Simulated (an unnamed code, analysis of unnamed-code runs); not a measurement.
# A hop of Na in NaS (P6_3/mmc), charge 0, part 3 of 3

How high is the barrier when Na changes place in NaS (P6_3/mmc)? The case: V_Na hop (4.5 Å), charge 0, in a cell of 32 host atoms with 1 Na taken out.

unnamed code; plane-wave PAW DFT, PBEsol; nudged elastic band between two relaxed defect structures.

So far: Set-up; Relaxation of the start point, charge 0; Relaxation of the end point, charge 0.

### Step 4. Nudged elastic band, charge 0

5 movable images are laid between the ends on a pair-potential path, which keeps atoms from colliding in the first guess. Each image feels the true force across the path and a spring force along it. The highest image is set to climb to the top of the path.

This step: plane-wave PAW DFT, PBEsol; nudged elastic band between two relaxed defect structures.

q0_M1.neb/input.yaml

```yaml
crystal:
  lattice:
    - [8.91764405, 0.0, 0.0]
    - [-4.45882202, 7.72290629, 0.0]
    - [0.0, 0.0, 10.06536412]
  atoms:
    - { symbol: Na, position: [-0.00013044, -0.0004135, 8.023e-05] }
    - { symbol: Na, position: [-0.00046948, -0.00053616, 0.50037112] }
    - { symbol: Na, position: [0.17203253, 0.33997112, 0.26244519] }
    - { symbol: Na, position: [0.34006314, 0.17185284, 0.73787577] }
    - { symbol: S, position: [0.1594738, 0.32569544, 0.64670173] }
    - { symbol: S, position: [0.32959976, 0.16699511, 0.14044075] }
    - { symbol: S, position: [0.32805715, 0.16140885, 0.35383986] }
    - { symbol: S, position: [0.16752393, 0.33050942, 0.86005372] }
    - { symbol: Na, position: [-0.00013613, 0.49982585, 9.045e-05] }
    - { symbol: Na, position: [0.00010103, 0.49959984, 0.499859] }
    - { symbol: Na, position: [0.16344846, 0.83712104, 0.24604621] }
    - { symbol: Na, position: [0.33942998, 0.65898463, 0.73816818] }
    - { symbol: S, position: [0.16812984, 0.83018902, 0.6375646] }
    - { symbol: S, position: [0.32905747, 0.66902847, 0.14080423] }
    - { symbol: S, position: [0.32598529, 0.67466789, 0.35379375] }
    - { symbol: S, position: [0.16975794, 0.83147718, 0.8510289] }
    - { symbol: Na, position: [0.4997993, -0.00037837, 6.111e-05] }
    - { symbol: Na, position: [0.49976498, -0.00051872, 0.49997577] }
    - { symbol: Na, position: [0.65992344, 0.34041796, 0.26238529] }
    - { symbol: Na, position: [0.83618971, 0.16195831, 0.75433158] }
    - { symbol: S, position: [0.67406681, 0.32464392, 0.64630989] }
    - { symbol: S, position: [0.82979983, 0.16807985, 0.14901857] }
    - { symbol: S, position: [0.83137598, 0.16914027, 0.36246417] }
    - { symbol: S, position: [0.67078159, 0.33035017, 0.85923625] }
    - { symbol: Na, position: [0.49982783, 0.49963006, 0.00019008] }
    - { symbol: Na, position: [0.65984193, 0.82746364, 0.26187815] }
    - { symbol: Na, position: [0.82754025, 0.65948473, 0.73773001] }
    - { symbol: S, position: [0.67125147, 0.83771736, 0.64650274] }
    - { symbol: S, position: [0.83207144, 0.66878766, 0.140146] }
    - { symbol: S, position: [0.84023395, 0.67366797, 0.35354308] }
    - { symbol: S, position: [0.66971808, 0.83222788, 0.85990772] }
basis:
  ecutwfc: 420
  xc_grid: 2
hamiltonian:
  xc: pbesol
kpoints:
  mp_grid: { grid: [1, 1, 1], shift: [0.25, 0.25, 0.25] }
magnetization:
  spin_polarized: true
  initial_magnetization: 1
  spin_locking: { lock_magnetization: hard }
scf:
  occupations: { method: fixed }
  max_iter: 60
output:
  forces: true
neb:
  images: 5
  f_tol: 0.03
  climbing: true
  initial_path: idpp
  max_iterations: 45
  order_check: true
  final_atoms:
    - { symbol: Na, position: [-0.00110145, -0.00096833, 0.00140397] }
    - { symbol: Na, position: [-0.00107121, -0.00083551, 0.50142675] }
[... 4 atom lines left out ...]
    - { symbol: S, position: [0.33081206, 0.16809466, 0.36419654] }
[... 2 atom lines left out ...]
    - { symbol: Na, position: [0.49879849, 0.49928849, 0.50114271] }
[... 2 atom lines left out ...]
    - { symbol: S, position: [0.16988486, 0.83770872, 0.64764124] }
[... 5 atom lines left out ...]
    - { symbol: Na, position: [0.67177057, 0.33880635, 0.26376899] }
[... 1 atom line left out ...]
    - { symbol: S, position: [0.65801438, 0.32567302, 0.64765716] }
[... 1 atom line left out ...]
    - { symbol: S, position: [0.82768241, 0.16017249, 0.35500215] }
    - { symbol: S, position: [0.66591538, 0.32995925, 0.8611217] }
[... 2 atom lines left out ...]
    - { symbol: Na, position: [0.838198, 0.6586062, 0.73881164] }
    - { symbol: S, position: [0.66698522, 0.830151, 0.63850389] }
    - { symbol: S, position: [0.82828742, 0.66836576, 0.14256147] }
    - { symbol: S, position: [0.82563015, 0.67338159, 0.35554537] }
    - { symbol: S, position: [0.66843548, 0.83087017, 0.85200035] }
```

Launch:

```console
$ dft run input.yaml --threads 4 --pin off --max-ram 7536MiB --backend cpu --events-out ev --progress --plain --runs-dir out
```

Numbers of over 12 decimals in the logs are rounded to 6 here.

Log:

```text
[...]
Warning: neb: disabling space-group detection — the band's intermediate images generally break the endpoint symmetry, so the full k-mesh is solved, and no spatial operation symmetrises the density, except that a semilocal band can use its path's symmetry [...]
[...]
parallel-image band execution: 4 concurrent image workers
NEB image 0
Crystal: 31 atoms, lattice volume = 693.203 Å³
Basis set: ecut = 420 eV, 13539 PW (Γ), exchange–correlation on 120×120×144 points (8 copies of the dense FFT grid, shifted against one another)
Bands: 147, of which v1, the nominal top of the filled ones, is band 116 counted from 1 (115 counted from 0)
Symmetry: 1 space group operations
k-points: 1
[...]
Starting moments: Σ|m| = 1 μB on 31 of 31 sites
[...]
SCF iter   1: F=—  HF=-36328.923763 eV  |F-HF|=—  |Δ(HF+E_count)|=         —  Δρ=2.77e-2 (↑2.48e-2 ↓2.77e-2)  dr2=1.75e1  dr2_m=4.02e-2  M=1.000 μB ∫|m|=1.017 μB  β_m=0.30  ethr=3.10e-3  ⟨swp⟩=5.0  Hψ=964  notcnv=0  defer=46
[...]
SCF iter  15: F=-36321.152449 eV  HF=-36321.152449 eV  |F-HF|=7.49e-10  |Δ(HF+E_count)|=   5.39e-9  Δρ=4.83e-7 (↑2.89e-7 ↓4.83e-7)  dr2=8.06e-9  dr2_m=2.08e-10  M=1.000 μB ∫|m|=1.063 μB  ethr=4.33e-11  ⟨swp⟩=2.0  Hψ=650  notcnv=0
SCF 1 converged in 15 iterations: F = -36321.152449 eV  dr2 = 8.06e-9
[...]
NSCF: frozen V_eff on 1 k-points
NEB image 6
SCF iter   1: F=—  HF=-36328.926288 eV  |F-HF|=—  |Δ(HF+E_count)|=         —  Δρ=2.77e-2 (↑2.48e-2 ↓2.77e-2)  dr2=1.75e1  dr2_m=4.03e-2  M=1.000 μB ∫|m|=1.017 μB  β_m=0.30  ethr=3.10e-3  ⟨swp⟩=5.0  Hψ=964  notcnv=0  defer=46
[...]
SCF iter  15: F=-36321.152622 eV  HF=-36321.152622 eV  |F-HF|=3.20e-10  |Δ(HF+E_count)|=   1.78e-9  Δρ=2.10e-7 (↑1.17e-7 ↓2.10e-7)  dr2=1.96e-9  dr2_m=3.95e-11  M=1.000 μB ∫|m|=1.063 μB  ethr=5.43e-12  ⟨swp⟩=1.0  Hψ=625  notcnv=0
SCF 2 converged in 15 iterations: F = -36321.152622 eV  dr2 = 1.96e-9
[...]
NEB end point (image 0): max|allowed force component| = 1.197e-2 eV/Å (the criterion of neb.relax_end_points is 1.000e-2)
NEB end point (image 6): max|allowed force component| = 1.121e-2 eV/Å (the criterion of neb.relax_end_points is 1.000e-2)
NEB image 1
SCF iter   1: F=—  HF=-36328.550567 eV  |F-HF|=—  |Δ(HF+E_count)|=         —  Δρ=2.79e-2 (↑2.48e-2 ↓2.79e-2)  dr2=1.79e1  dr2_m=5.21e-2  M=1.000 μB ∫|m|=1.020 μB  β_m=0.30  ethr=3.10e-3  ⟨swp⟩=5.0  Hψ=966  notcnv=0  defer=44
[...]
SCF iter  15: F=-36320.741900 eV  HF=-36320.741900 eV  |F-HF|=2.30e-9  |Δ(HF+E_count)|=   4.80e-8  Δρ=4.26e-7 (↑3.14e-7 ↓4.26e-7)  dr2=9.47e-9  dr2_m=8.80e-11  M=1.000 μB ∫|m|=1.062 μB  ethr=4.07e-11  ⟨swp⟩=2.0  Hψ=653  notcnv=0
SCF 3 converged in 15 iterations: F = -36320.741900 eV  dr2 = 9.47e-9
NEB image 2
[...]
SCF iter   1: F=—  HF=-36327.802242 eV  |F-HF|=—  |Δ(HF+E_count)|=         —  Δρ=2.79e-2 (↑2.48e-2 ↓2.79e-2)  dr2=1.81e1  dr2_m=5.39e-2  M=1.000 μB ∫|m|=1.021 μB  β_m=0.30  ethr=3.10e-3  ⟨swp⟩=5.0  Hψ=946  notcnv=0  defer=54
[...]
SCF iter  16: F=-36319.962874 eV  HF=-36319.962874 eV  |F-HF|=5.46e-10  |Δ(HF+E_count)|=   2.25e-9  Δρ=2.68e-7 (↑1.15e-7 ↓2.68e-7)  dr2=2.20e-9  dr2_m=8.51e-11  M=1.000 μB ∫|m|=1.062 μB  ethr=5.43e-12  ⟨swp⟩=1.5  Hψ=582  notcnv=0
SCF 4 converged in 16 iterations: F = -36319.962874 eV  dr2 = 2.20e-9
NEB image 3
SCF iter   1: F=—  HF=-36327.378433 eV  |F-HF|=—  |Δ(HF+E_count)|=         —  Δρ=2.79e-2 (↑2.48e-2 ↓2.79e-2)  dr2=1.81e1  dr2_m=5.38e-2  M=1.000 μB ∫|m|=1.021 μB  β_m=0.30  ethr=3.10e-3  ⟨swp⟩=5.0  Hψ=946  notcnv=0  defer=54
[...]
SCF iter  15: F=-36319.543245 eV  HF=-36319.543245 eV  |F-HF|=1.60e-10  |Δ(HF+E_count)|=   1.58e-9  Δρ=1.95e-7 (↑1.07e-7 ↓1.95e-7)  dr2=1.22e-9  dr2_m=3.88e-11  M=1.000 μB ∫|m|=1.062 μB  ethr=4.36e-12  ⟨swp⟩=1.5  Hψ=618  notcnv=0
SCF 5 converged in 15 iterations: F = -36319.543245 eV  dr2 = 1.22e-9
NEB image 4
SCF iter   1: F=—  HF=-36327.799540 eV  |F-HF|=—  |Δ(HF+E_count)|=         —  Δρ=2.79e-2 (↑2.48e-2 ↓2.79e-2)  dr2=1.81e1  dr2_m=5.29e-2  M=1.000 μB ∫|m|=1.021 μB  β_m=0.30  ethr=3.10e-3  ⟨swp⟩=5.0  Hψ=966  notcnv=0  defer=48
[...]
SCF iter  15: F=-36319.965602 eV  HF=-36319.965602 eV  |F-HF|=6.48e-10  |Δ(HF+E_count)|=   1.57e-8  Δρ=4.23e-7 (↑2.31e-7 ↓4.23e-7)  dr2=6.21e-9  dr2_m=1.73e-10  M=1.000 μB ∫|m|=1.062 μB  ethr=1.64e-11  ⟨swp⟩=2.0  Hψ=648  notcnv=0
SCF 6 converged in 15 iterations: F = -36319.965602 eV  dr2 = 6.21e-9
NEB image 5
SCF iter   1: F=—  HF=-36328.546261 eV  |F-HF|=—  |Δ(HF+E_count)|=         —  Δρ=2.79e-2 (↑2.48e-2 ↓2.79e-2)  dr2=1.79e1  dr2_m=4.97e-2  M=1.000 μB ∫|m|=1.019 μB  β_m=0.30  ethr=3.10e-3  ⟨swp⟩=5.0  Hψ=965  notcnv=0  defer=45
[...]
SCF iter  14: F=-36320.743347 eV  HF=-36320.743347 eV  |F-HF|=1.35e-8  |Δ(HF+E_count)|=   1.44e-7  Δρ=5.72e-7 (↑4.28e-7 ↓5.72e-7)  dr2=1.53e-8  dr2_m=2.15e-10  M=1.000 μB ∫|m|=1.062 μB  ethr=4.33e-11  ⟨swp⟩=3.5  Hψ=645  notcnv=0
SCF 7 converged in 14 iterations: F = -36320.743347 eV  dr2 = 1.53e-8
NEB iter   1: max|band force component| = 1.186e0 eV/Å  barrier→ = 1.6092 eV  barrier← = 1.6094 eV  Δτ_max = 0.1973 Å  (105 SCF iters)
  M     (μB):  +1.0000  +1.0000  +1.0000  +1.0000  +1.0000  +1.0000  +1.0000
  M_abs (μB):   1.0612   1.0602   1.0600   1.0600   1.0601   1.0602   1.0613
NEB image 1
[...]
Starting moments: Σ|m| = 1 μB on 31 of 31 sites; this step starts from the density that it was given
[...]
SCF iter  11: F=-36320.864059 eV  HF=-36320.864059 eV  |F-HF|=6.97e-9  |Δ(HF+E_count)|=   3.62e-8  Δρ=5.42e-7 (↑3.67e-7 ↓5.42e-7)  dr2=1.36e-8  dr2_m=1.80e-10  M=1.000 μB ∫|m|=1.063 μB  ethr=2.43e-11  ⟨swp⟩=2.0  Hψ=751  notcnv=0
SCF 8 converged in 11 iterations: F = -36320.864059 eV  dr2 = 1.36e-8
NEB image 2
[...]
SCF iter  12: F=-36320.233637 eV  HF=-36320.233637 eV  |F-HF|=3.27e-9  |Δ(HF+E_count)|=   6.81e-9  Δρ=4.55e-7 (↑2.10e-7 ↓4.55e-7)  dr2=5.82e-9  dr2_m=2.28e-10  M=1.000 μB ∫|m|=1.062 μB  ethr=1.19e-11  ⟨swp⟩=2.0  Hψ=650  notcnv=0
SCF 9 converged in 12 iterations: F = -36320.233637 eV  dr2 = 5.82e-9
NEB image 3
[...]
SCF iter  12: F=-36319.874644 eV  HF=-36319.874644 eV  |F-HF|=1.16e-9  |Δ(HF+E_count)|=  9.31e-10  Δρ=3.58e-7 (↑2.13e-7 ↓3.58e-7)  dr2=3.81e-9  dr2_m=1.04e-10  M=1.000 μB ∫|m|=1.063 μB  ethr=1.96e-11  ⟨swp⟩=2.0  Hψ=643  notcnv=0
SCF 10 converged in 12 iterations: F = -36319.874644 eV  dr2 = 3.81e-9
NEB image 4
[...]
SCF iter  11: F=-36320.041504 eV  HF=-36320.041504 eV  |F-HF|=6.59e-9  |Δ(HF+E_count)|=   1.25e-7  Δρ=4.32e-7 (↑3.70e-7 ↓4.32e-7)  dr2=8.47e-9  dr2_m=9.36e-11  M=1.000 μB ∫|m|=1.062 μB  ethr=4.33e-11  ⟨swp⟩=3.0  Hψ=764  notcnv=0
SCF 77 converged in 11 iterations: F = -36320.041504 eV  dr2 = 8.47e-9
NEB point between images 4 and 5
[...]
SCF iter  11: F=-36320.598655 eV  HF=-36320.598655 eV  |F-HF|=5.43e-9  |Δ(HF+E_count)|=   8.98e-8  Δρ=5.21e-7 (↑3.84e-7 ↓5.21e-7)  dr2=9.94e-9  dr2_m=1.85e-10  M=1.000 μB ∫|m|=1.063 μB  ethr=3.70e-11  ⟨swp⟩=2.0  Hψ=753  notcnv=0
SCF 78 converged in 11 iterations: F = -36320.598655 eV  dr2 = 9.94e-9
NEB point between images 5 and 6
[...]
SCF iter  11: F=-36321.077055 eV  HF=-36321.077055 eV  |F-HF|=1.61e-9  |Δ(HF+E_count)|=   3.74e-8  Δρ=4.31e-7 (↑2.84e-7 ↓4.31e-7)  dr2=7.23e-9  dr2_m=1.48e-10  M=1.000 μB ∫|m|=1.063 μB  ethr=1.87e-11  ⟨swp⟩=1.0  Hψ=739  notcnv=0
SCF 79 converged in 11 iterations: F = -36321.077055 eV  dr2 = 7.23e-9
NEB point between images 2 and 3
[...]
SCF iter  11: F=-36320.139756 eV  HF=-36320.139756 eV  |F-HF|=2.28e-9  |Δ(HF+E_count)|=   1.55e-8  Δρ=2.11e-7 (↑1.65e-7 ↓2.11e-7)  dr2=1.57e-9  dr2_m=2.83e-11  M=1.000 μB ∫|m|=1.062 μB  ethr=1.07e-11  ⟨swp⟩=1.0  Hψ=749  notcnv=0
SCF 80 converged in 11 iterations: F = -36320.139756 eV  dr2 = 1.57e-9
NEB point between images 2 and 3
[...]
SCF iter  12: F=-36319.992969 eV  HF=-36319.992969 eV  |F-HF|=3.08e-9  |Δ(HF+E_count)|=   1.64e-8  Δρ=3.68e-7 (↑2.74e-7 ↓3.68e-7)  dr2=5.56e-9  dr2_m=6.77e-11  M=1.000 μB ∫|m|=1.062 μB  ethr=1.50e-11  ⟨swp⟩=2.0  Hψ=781  notcnv=0
SCF 81 converged in 12 iterations: F = -36319.992969 eV  dr2 = 5.56e-9
NEB point between images 3 and 4
[...]
SCF iter  10: F=-36319.992153 eV  HF=-36319.992153 eV  |F-HF|=1.76e-8  |Δ(HF+E_count)|=   1.17e-7  Δρ=5.88e-7 (↑5.32e-7 ↓5.88e-7)  dr2=1.53e-8  dr2_m=5.68e-11  M=1.000 μB ∫|m|=1.062 μB  ethr=4.30e-11  ⟨swp⟩=2.0  Hψ=766  notcnv=0
SCF 82 converged in 10 iterations: F = -36319.992153 eV  dr2 = 1.53e-8
NEB point between images 3 and 4
[...]
SCF iter  11: F=-36320.137067 eV  HF=-36320.137067 eV  |F-HF|=1.42e-8  |Δ(HF+E_count)|=   3.07e-7  Δρ=6.70e-7 (↑6.17e-7 ↓6.70e-7)  dr2=1.87e-8  dr2_m=1.93e-10  M=1.000 μB ∫|m|=1.062 μB  ethr=4.33e-11  ⟨swp⟩=4.0  Hψ=787  notcnv=0
SCF 83 converged in 11 iterations: F = -36320.137067 eV  dr2 = 1.87e-8
NEB iter  11: max|band force component| = 1.054e-2 eV/Å  barrier→ = 1.1724 eV  barrier← = 1.1726 eV  CI = image 3  Δτ_max = 0.0000 Å  (337 SCF iters)
  M     (μB):  +1.0000  +1.0000  +1.0000  +1.0000  +1.0000  +1.0000  +1.0000
  M_abs (μB):   1.0612   1.0607   1.0606   1.0606   1.0607   1.0610   1.0613
electronic states of the nudged elastic band's images, tested at iteration 11, where its forces meet neb.f_tol (images are counted from 0 at the initial end point): SCFs from a neighbouring image's density for 0, 3, 6. [...]
SCF converged after 9 iterations
[...]
Magnetization: 1.0000 μB (116.0000 up, 115.0000 down)
Absolute magnetization: 1.0606 μB (∫|ρ↑−ρ↓|, with the PAW one-centre terms)
[...]
Per-site moments (μB) at R_I (Å): [(0.00028997, 1.146704), (0.000519923, 1.158208), (9.591276636999687e-5, 1.152266), [... 28 left out ...]
Free energy (F): -36319.980007 eV
[...]
Internal energy: -36319.980007 eV  (E = F + TS)
E sigma→0 (E₀):  -36319.980007 eV
Fermi energy:    3.435858 (↑ 3.435858, ↓ 3.424359) eV
[...]
--- Forces (eV/Å), atoms counted from 1 ---
  atom   1  Na    -0.00116326    -0.00166870    -0.00345902
  atom   2  Na     0.00234679    -0.00038135     0.00351933
  [... 4 atoms left out ...]
  atom   7  S     -0.00419634     0.00174779     0.00409422
  [... 2 atoms left out ...]
  atom  10  Na     0.00036209    -0.00355802     0.00025126
  [... 2 atoms left out ...]
  atom  13  S      0.01023593    -0.00520122    -0.00382221
  [... 5 atoms left out ...]
  atom  19  Na     0.00006729    -0.00067739    -0.00007601
  [... 1 atom left out ...]
  atom  21  S     -0.00193679    -0.00261374    -0.00354058
  [... 1 atom left out ...]
  atom  23  S      0.00507323     0.00012523     0.00164415
  atom  24  S     -0.00275333    -0.00116990     0.00197452
  [... 2 atoms left out ...]
  atom  27  Na    -0.00059046     0.00099067     0.00001486
  atom  28  S     -0.00778257    -0.00342523    -0.00116232
  [... 1 atom left out ...]
  atom  30  S      0.00373447     0.00120704    -0.00330298
  [... 1 atom left out ...]
  max |Σ_I F_I| component: 1.00e-5 eV/Å
--- Band table (eV) ---
[...]
this run last wrote the band of iteration 11 to <dir>; this run last wrote the band within `neb.f_tol` of iteration 8 to <dir>
--- NEB band (7 images, 11 band iterations, 852 SCF iterations, 50 more in tests of the images' electronic states and relaxations of end points) ---
  forward barrier  = 1.172442 eV
  backward barrier = 1.172615 eV
  climbing image's point = a first-order saddle point (lowest curvatures found: -0.54 and 0.10 eV/Å²)
  energies are F+E_penalty+E_count in eV, relative to image 0
  image     s (Å)  Δ vs image 0  max|band force component| (eV/Å)     M (μB)  M_abs (μB)
      0    0.0000      0.000000                                 —    +1.0000      1.0612
      1    0.9287      0.255149                          6.509e-3    +1.0000      1.0607
      2    1.8574      0.877008                          1.044e-2    +1.0000      1.0606
  *   3    2.7862      1.172442                          1.022e-2    +1.0000      1.0606
      4    3.7336      0.878721                          1.054e-2    +1.0000      1.0607
      5    4.6808      0.251245                          7.178e-3    +1.0000      1.0610
      6    5.6280     -0.000173                                 —    +1.0000      1.0613
  saddle-point geometry (image 3):
  cell:  # Å, volume = 693.2029 Å³
    - [8.91764405, 0.0, 0.0]
    - [-4.45882202, 7.72290629, 0.0]
    - [0.0, 0.0, 10.06536412]
  atoms:
    - { symbol: Na, position: [0.001791, -0.006725, -0.004359] }
    - { symbol: Na, position: [-0.009847, -0.010496, 0.496585] }
    - { symbol: Na, position: [0.171883, 0.353920, 0.246858] }
    - { symbol: Na, position: [0.340568, 0.151060, 0.740216] }
    - { symbol: S, position: [0.144072, 0.279752, 0.665160] }
    - { symbol: S, position: [0.327757, 0.171393, 0.149398] }
    - { symbol: S, position: [0.325137, 0.174686, 0.362800] }
    - { symbol: S, position: [0.163982, 0.316969, 0.874838] }
    - { symbol: Na, position: [-0.016392, 0.497600, 0.000651] }
    - { symbol: Na, position: [0.280991, 0.566638, 0.537578] }
    - { symbol: Na, position: [0.151591, 0.842816, 0.254198] }
    - { symbol: Na, position: [0.336431, 0.658494, 0.809546] }
    - { symbol: S, position: [0.175053, 0.813888, 0.635557] }
    - { symbol: S, position: [0.329525, 0.668535, 0.109300] }
    - { symbol: S, position: [0.351769, 0.716261, 0.316049] }
    - { symbol: S, position: [0.163965, 0.824816, 0.849186] }
    - { symbol: Na, position: [0.496694, 0.010010, 0.009719] }
    - { symbol: Na, position: [0.506145, 0.009075, 0.494778] }
    - { symbol: Na, position: [0.664838, 0.348386, 0.283493] }
    - { symbol: Na, position: [0.820978, 0.143128, 0.750583] }
    - { symbol: S, position: [0.668778, 0.313621, 0.646430] }
    - { symbol: S, position: [0.831255, 0.177864, 0.145833] }
    - { symbol: S, position: [0.840906, 0.180107, 0.358545] }
    - { symbol: S, position: [0.666846, 0.319432, 0.858122] }
    - { symbol: Na, position: [0.509484, 0.487942, 0.000749] }
    - { symbol: Na, position: [0.675655, 0.848275, 0.240897] }
    - { symbol: Na, position: [0.833376, 0.647133, 0.713756] }
    - { symbol: S, position: [0.645681, 0.806489, 0.638531] }
    - { symbol: S, position: [0.829804, 0.672338, 0.136825] }
    - { symbol: S, position: [0.825723, 0.680926, 0.349353] }
    - { symbol: S, position: [0.674933, 0.815680, 0.851110] }
```

Wall time 14 min (4 threads of Arm Neoverse V2, shared host); peak memory 4.4 GiB.

Images along the path:

```csv
image,path (Å),energy (eV),"Na10: x, y, z (Å)"
0,0.000,0.0000,"-2.227, 3.858, 5.031"
1,0.929,0.2551,"-1.639, 3.936, 5.133"
2,1.857,0.8770,"-0.866, 4.153, 5.267"
3,2.786,1.1724,"-0.021, 4.376, 5.411"
4,3.734,0.8787,"0.848, 4.183, 5.229"
5,4.681,0.2512,"1.636, 3.986, 5.055"
6,5.628,-0.0002,"2.222, 3.856, 5.044"
```

Read from the output:

- free energy: -36319.9800 eV
- total moment: 1 μB
- integral of the absolute spin density: 1.061 μB
- spin contamination: 6.40e-4
- barrier forward: 1.172 eV
- barrier backward: 1.173 eV
- end less start: -1.73e-4 eV
- hop length: 4.449 Å

Track of the atom that was set to move:

```csv
image,x (Å),y (Å),z (Å),nearest neighbour,distance (Å)
0,-2.227,3.858,5.031,S,2.903
1,-1.639,3.936,5.133,S,2.743
2,-0.866,4.153,5.267,S,2.567
3,-0.021,4.376,5.411,S,2.512
4,0.848,4.183,5.229,S,2.561
5,1.636,3.986,5.055,S,2.756
6,2.222,3.856,5.044,S,2.905
```

The band met its tolerance of 0.03 eV/Å after 11 iterations, with image 3 on top (the start counts as 0). Na10, which moves farthest between the ends, has 6 S at 2.90 to 2.97 Å nearest at the start and 2 S at 2.51 to 2.56 Å and 1 Na at 2.83 Å at the top.

### Step 5. Summary of results

| Property | Result |
| --- | --- |
| barrier forward | 1.17 eV |
| barrier backward | 1.17 eV |
| end less start | 0.00 eV |
| hop length | 4.45 Å |
| band iterations, as the log counts them | 11 |

In words: The top of the band lies 1.17 eV above the start and 1.17 eV above the end, which are alike in energy and neighbours. With an assumed prefactor of 1e13 per second it gives one hop a second along this one path at about 450 K; whether such hops link up through the crystal wasn't checked. At the top Na10 stands 2.51 Å from its nearest S, 0.39 Å closer than at the start. What this leaves open: one k-point off the zone centre stands for the whole zone; periodic copies of the defect are only 8.9 Å apart; PBEsol makes the gap too small and tends to spread out bound carriers.

[Logs are printed without paths, hosts, clocks, repeated set-up lines and the standing remarks that a program may print on its own settings, such as how far it seeks lower states.]

[Hosts, paths, dates, database ids (printed as entryN), source tags and the programs' standing remarks are cut or masked in the printed files.]
